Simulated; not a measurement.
# HfO2 (Fm-3m): zone-centre modes under pressure, part 3 of 3

Aim: how do the optical modes of HfO2 (Fm-3m) move with volume?

DFT PBEsol, scalar-relativistic, plane waves, PAW; PAW set soft_1.

So far, mean static dielectric tensor (ions relaxed, fixed cell): step 5 (zone-centre response at rest) 36.7; step 7 (volume ratio 1.06) 60.2.

## 9. Zone-centre modes of the member: 0.9 times the volume at rest

The zone-centre modes follow for 0.9 times the volume at rest, with the response to a field.

Input file input.yaml:

```yaml
crystal:
  lattice:
    - [0.0, 2.4352098971, 2.4352098971]
    - [2.4352098971, 0.0, 2.4352098971]
    - [2.4352098971, 2.4352098971, 0.0]
  atoms:
    - { symbol: O, position: [0.25, 0.25, 0.25] }
    - { symbol: O, position: [0.75, 0.75, 0.75] }
    - { symbol: Hf, position: [0.0, 0.0, 0.0] }
kpoints:
  mp_grid: { grid: [8, 8, 8] }
hamiltonian:
  xc: pbesol
  pseudopotentials: { kind: paw, paw: { folder: soft_1 }, xc_functional: pbe }
scf:
  occupations: { method: fixed }
output:
  eigenvalues: true
phonons:
  method: dfpt
  dielectric: true
  rigid_motions: translations
```

The run is started by

```
> dft run input.yaml --threads 4 --pin off --max-ram 10240MiB --backend cpu --events-out ev --progress --plain --runs-dir out
```

Numbers of over 12 decimals in the logs are rounded to 6 here.

Log:

```text
[...]
Crystal: 3 atoms, lattice volume = 28.883 Å³
Basis set: ecut = 420 eV, 537 PW (Γ), exchange–correlation on 48×48×48 points (8 copies of the dense FFT grid, shifted against one another)
Bands: 23, of which v1, the nominal top of the filled ones, is band 19 counted from 1 (18 counted from 0)
Symmetry: 48 space group operations
k-points: 95 of 512 (irreducible under 4 space group operations, time reversal used)
[...]
optical modes at Γ + LO–TO along q̂ = [1.0000, 0.0000, 0.0000]:
      ω (cm⁻¹)  modes    IR ((D/Å)²/amu)
[...]
optical modes at Γ + LO–TO along q̂ = [0.0000, 1.0000, 0.0000]:
      ω (cm⁻¹)  modes    IR ((D/Å)²/amu)
[...]
696.03      1            26.8755
  optical modes at Γ + LO–TO along q̂ = [0.0000, 0.0000, 1.0000]:
      ω (cm⁻¹)  modes    IR ((D/Å)²/amu)
        339.31      2            53.7511
        677.75      3             0.0000
        696.03      1            26.8755
[key lines of the parts left out:]
SCF converged after 9 iterations
Free energy (F): -16725.532495 eV
Fermi energy:    17.127770 eV
```

It took 9.6 s on 4 threads of AMD EPYC 7B13 (Zen 3), shared host; peak memory 0.6 GiB.

Numbers from this step:

```yaml
sum_rule_residual_before_enforcement: 3.71e-5 eV/Å²
miss_of_the_charge_sum_rule: 2.16e-6 e
highest_optical_mode_at_the_zone_centre_no_lo_to_term: 677.8 cm⁻¹
lowest_optical_zone_centre_mode: 339.3 cm⁻¹
mean_high_frequency_dielectric_constant: 5.374
largest_born_charge_third_of_the_trace: 5.622 e
mean_static_dielectric_constant: 22.61
top_of_the_zone_centre_spectrum_with_the_field: 696.0 cm⁻¹
```

Without the LO-TO term. Patterns of degenerate modes are one choice out of their space. Modes at Γ, with each element's share of the kinetic energy:

| mode | frequency (cm⁻¹) | symmetry | O % | Hf % |
| --- | --- | --- | --- | --- |
| 1 | 0.0 | acoustic | 15 | 85 |
| 2 | 0.0 | acoustic | 15 | 85 |
| 3 | 0.0 | acoustic | 15 | 85 |
| 4 | 339.3 | T1u | 85 | 15 |
| 5 | 339.3 | T1u | 85 | 15 |
| 6 | 339.3 | T1u | 85 | 15 |
| 7 | 677.8 | T2g | 100 | 0 |
| 8 | 677.8 | T2g | 100 | 0 |
| 9 | 677.8 | T2g | 100 | 0 |

Displacements in mode 5 (339.3 cm⁻¹), the largest set to 1:
```
O1   0.00  0.42  1.00
O2   0.00  0.42  1.00
Hf3  0.00 -0.08 -0.18
```

Displacements in mode 7 (677.8 cm⁻¹), the largest set to 1:
```
O1   1.00  0.00  0.00
O2  -1.00  0.00  0.00
Hf3  0.00  0.00  0.00
```

Transverse modes. Lines of the infrared spectrum (strongest = 100):

| position (cm⁻¹) | label | relative intensity |
| --- | --- | --- |
| 339 | T1u | 100 |
| 678 | T2g | 0.0 |

Without the LO-TO term the lowest optical mode is real, 339 cm⁻¹, and the highest lies at 677.8 cm⁻¹.

For the mean static dielectric tensor (ions relaxed, fixed cell), step 5 gave 36.7; this run, with volume ratio 0.9, gives 22.6 (-38 %).

## 10. The series together

The members are set side by side, also those not shown above.

Each row is one cell with its response, relaxed at fixed volume as far as symmetry leaves anything free; energies are extrapolated to zero smearing, and E0 is that at rest; shape and atoms are relaxed in each cell where symmetry leaves them free. State of the crystal along the series:

| volume ratio | V (Å³/atom) | pressure (GPa) | E - E0 (meV/atom) | gap on mesh (eV) | ε∞ | ε0 | largest Born charge in size, a third of the trace (e) | top mode with the field, highest of q along x, y and z (cm⁻¹) |
| --- | --- | --- | --- | --- | --- | --- | --- | --- |
| 0.9 | 9.628 | 34.8 | 106 | 3.92 | 5.374 | 22.61 | 5.622 | 696 |
| 0.92 | 9.841 | 26.3 | 65.34 | 3.873 | 5.368 | 24.42 | 5.607 | 679.1 |
| 0.94 | 10.05 | 18.66 | 35.44 | 3.826 | 5.366 | 26.59 | 5.594 | 662.8 |
| 0.96 | 10.27 | 11.77 | 15.18 | 3.778 | 5.368 | 29.24 | 5.583 | 647 |
| 0.98 | 10.48 | 5.577 | 3.693 | 3.734 | 5.372 | 32.52 | 5.572 | 631.8 |
| 0.99 | 10.59 | 2.716 | 0.9019 | 3.711 | 5.375 | 34.48 | 5.567 | 624.5 |
| 1 | 10.7 | 0.001678 | 0 | 3.688 | 5.38 | 36.7 | 5.563 | 617.2 |
| 1.02 | 10.91 | -5.023 | 3.52 | 3.642 | 5.39 | 42.17 | 5.555 | 603.1 |
| 1.04 | 11.12 | -9.555 | 13.17 | 3.596 | 5.402 | 49.57 | 5.549 | 589.5 |
| 1.06 | 11.34 | -13.63 | 28.72 | 3.551 | 5.418 | 60.22 | 5.543 | 576.4 |

Without the LO-TO term; each mode is tracked from rest by its pattern, and modes that stay within 0.3 cm⁻¹ of each other stand once; shape and atoms are relaxed in each cell where symmetry leaves them free. Optical modes along the series:

| V (Å³/atom) | mode 4 T1u (cm⁻¹) | mode 7 T2g (cm⁻¹) |
| --- | --- | --- |
| 9.628 | 339.3 | 677.8 |
| 9.841 | 318.4 | 656.5 |
| 10.05 | 297.7 | 636.3 |
| 10.27 | 277.2 | 616.8 |
| 10.48 | 256.8 | 598.1 |
| 10.59 | 246.6 | 589.1 |
| 10.7 | 236.3 | 580.2 |
| 10.91 | 215.6 | 563 |
| 11.12 | 194.6 | 546.6 |
| 11.34 | 172.9 | 530.8 |

From cubic fits (parabolas where under five rows exist) of ln ω and P against ln V through the rows within about 4 % of rest: γ = −d ln ω / d ln V and dω/dP = γ ω / B. Slopes at rest:

| mode | fitted frequency at rest (cm⁻¹) | Grüneisen parameter γ | dω/dP (cm⁻¹/GPa) |
| --- | --- | --- | --- |
| mode 4 T1u | 236.3 | 4.35 | 3.89 |
| mode 7 T2g | 580.2 | 1.51 | 3.32 |

## 11. Outcome

| Item | Value |
| --- | --- |
| members | 10 |
| highest optical mode at the zone centre (no LO-TO term), at rest | 580.2 cm⁻¹ |
| bulk modulus at rest | 264 GPa |
| mode 4 T1u, γ | 4.35 |
| mode 7 T2g, γ | 1.51 |

In words: The series spans -13.6 to 34.8 GPa, and the slope at rest gives a bulk modulus of 264 GPa. Among the modes in the table of slopes γ runs from 1.51 (mode 7 T2g) to 4.35 (mode 4 T1u). ε∞ is 5.38 at rest, with d ln ε∞ / d ln V = 0.08. One k mesh and one cutoff serve the ground states and modes of all volumes; the field response picks its own mesh. These are harmonic frequencies at zero temperature: anharmonic shifts, linewidths and thermal expansion are left out. Spin-orbit coupling is left out, which can matter for the heavy elements here. The PAW files were made for PBE; the program adapts parts of them to the functional of the run, but their partial waves stay those of PBE, an approximation that was not tested in this session. Only the zone centre was solved, so an instability at another wavevector cannot show here. The cubic phase of this oxide is a high-temperature one, known to be unstable at zero temperature to an oxygen mode at X.

[Logs are printed without paths, hosts, clocks, repeated set-up lines and the standing remarks that a program may print on its own settings, such as how far it seeks lower states.]

[Hosts, paths, dates, database ids (printed as entryN), source tags and the programs' standing remarks are cut or masked in the printed files.]
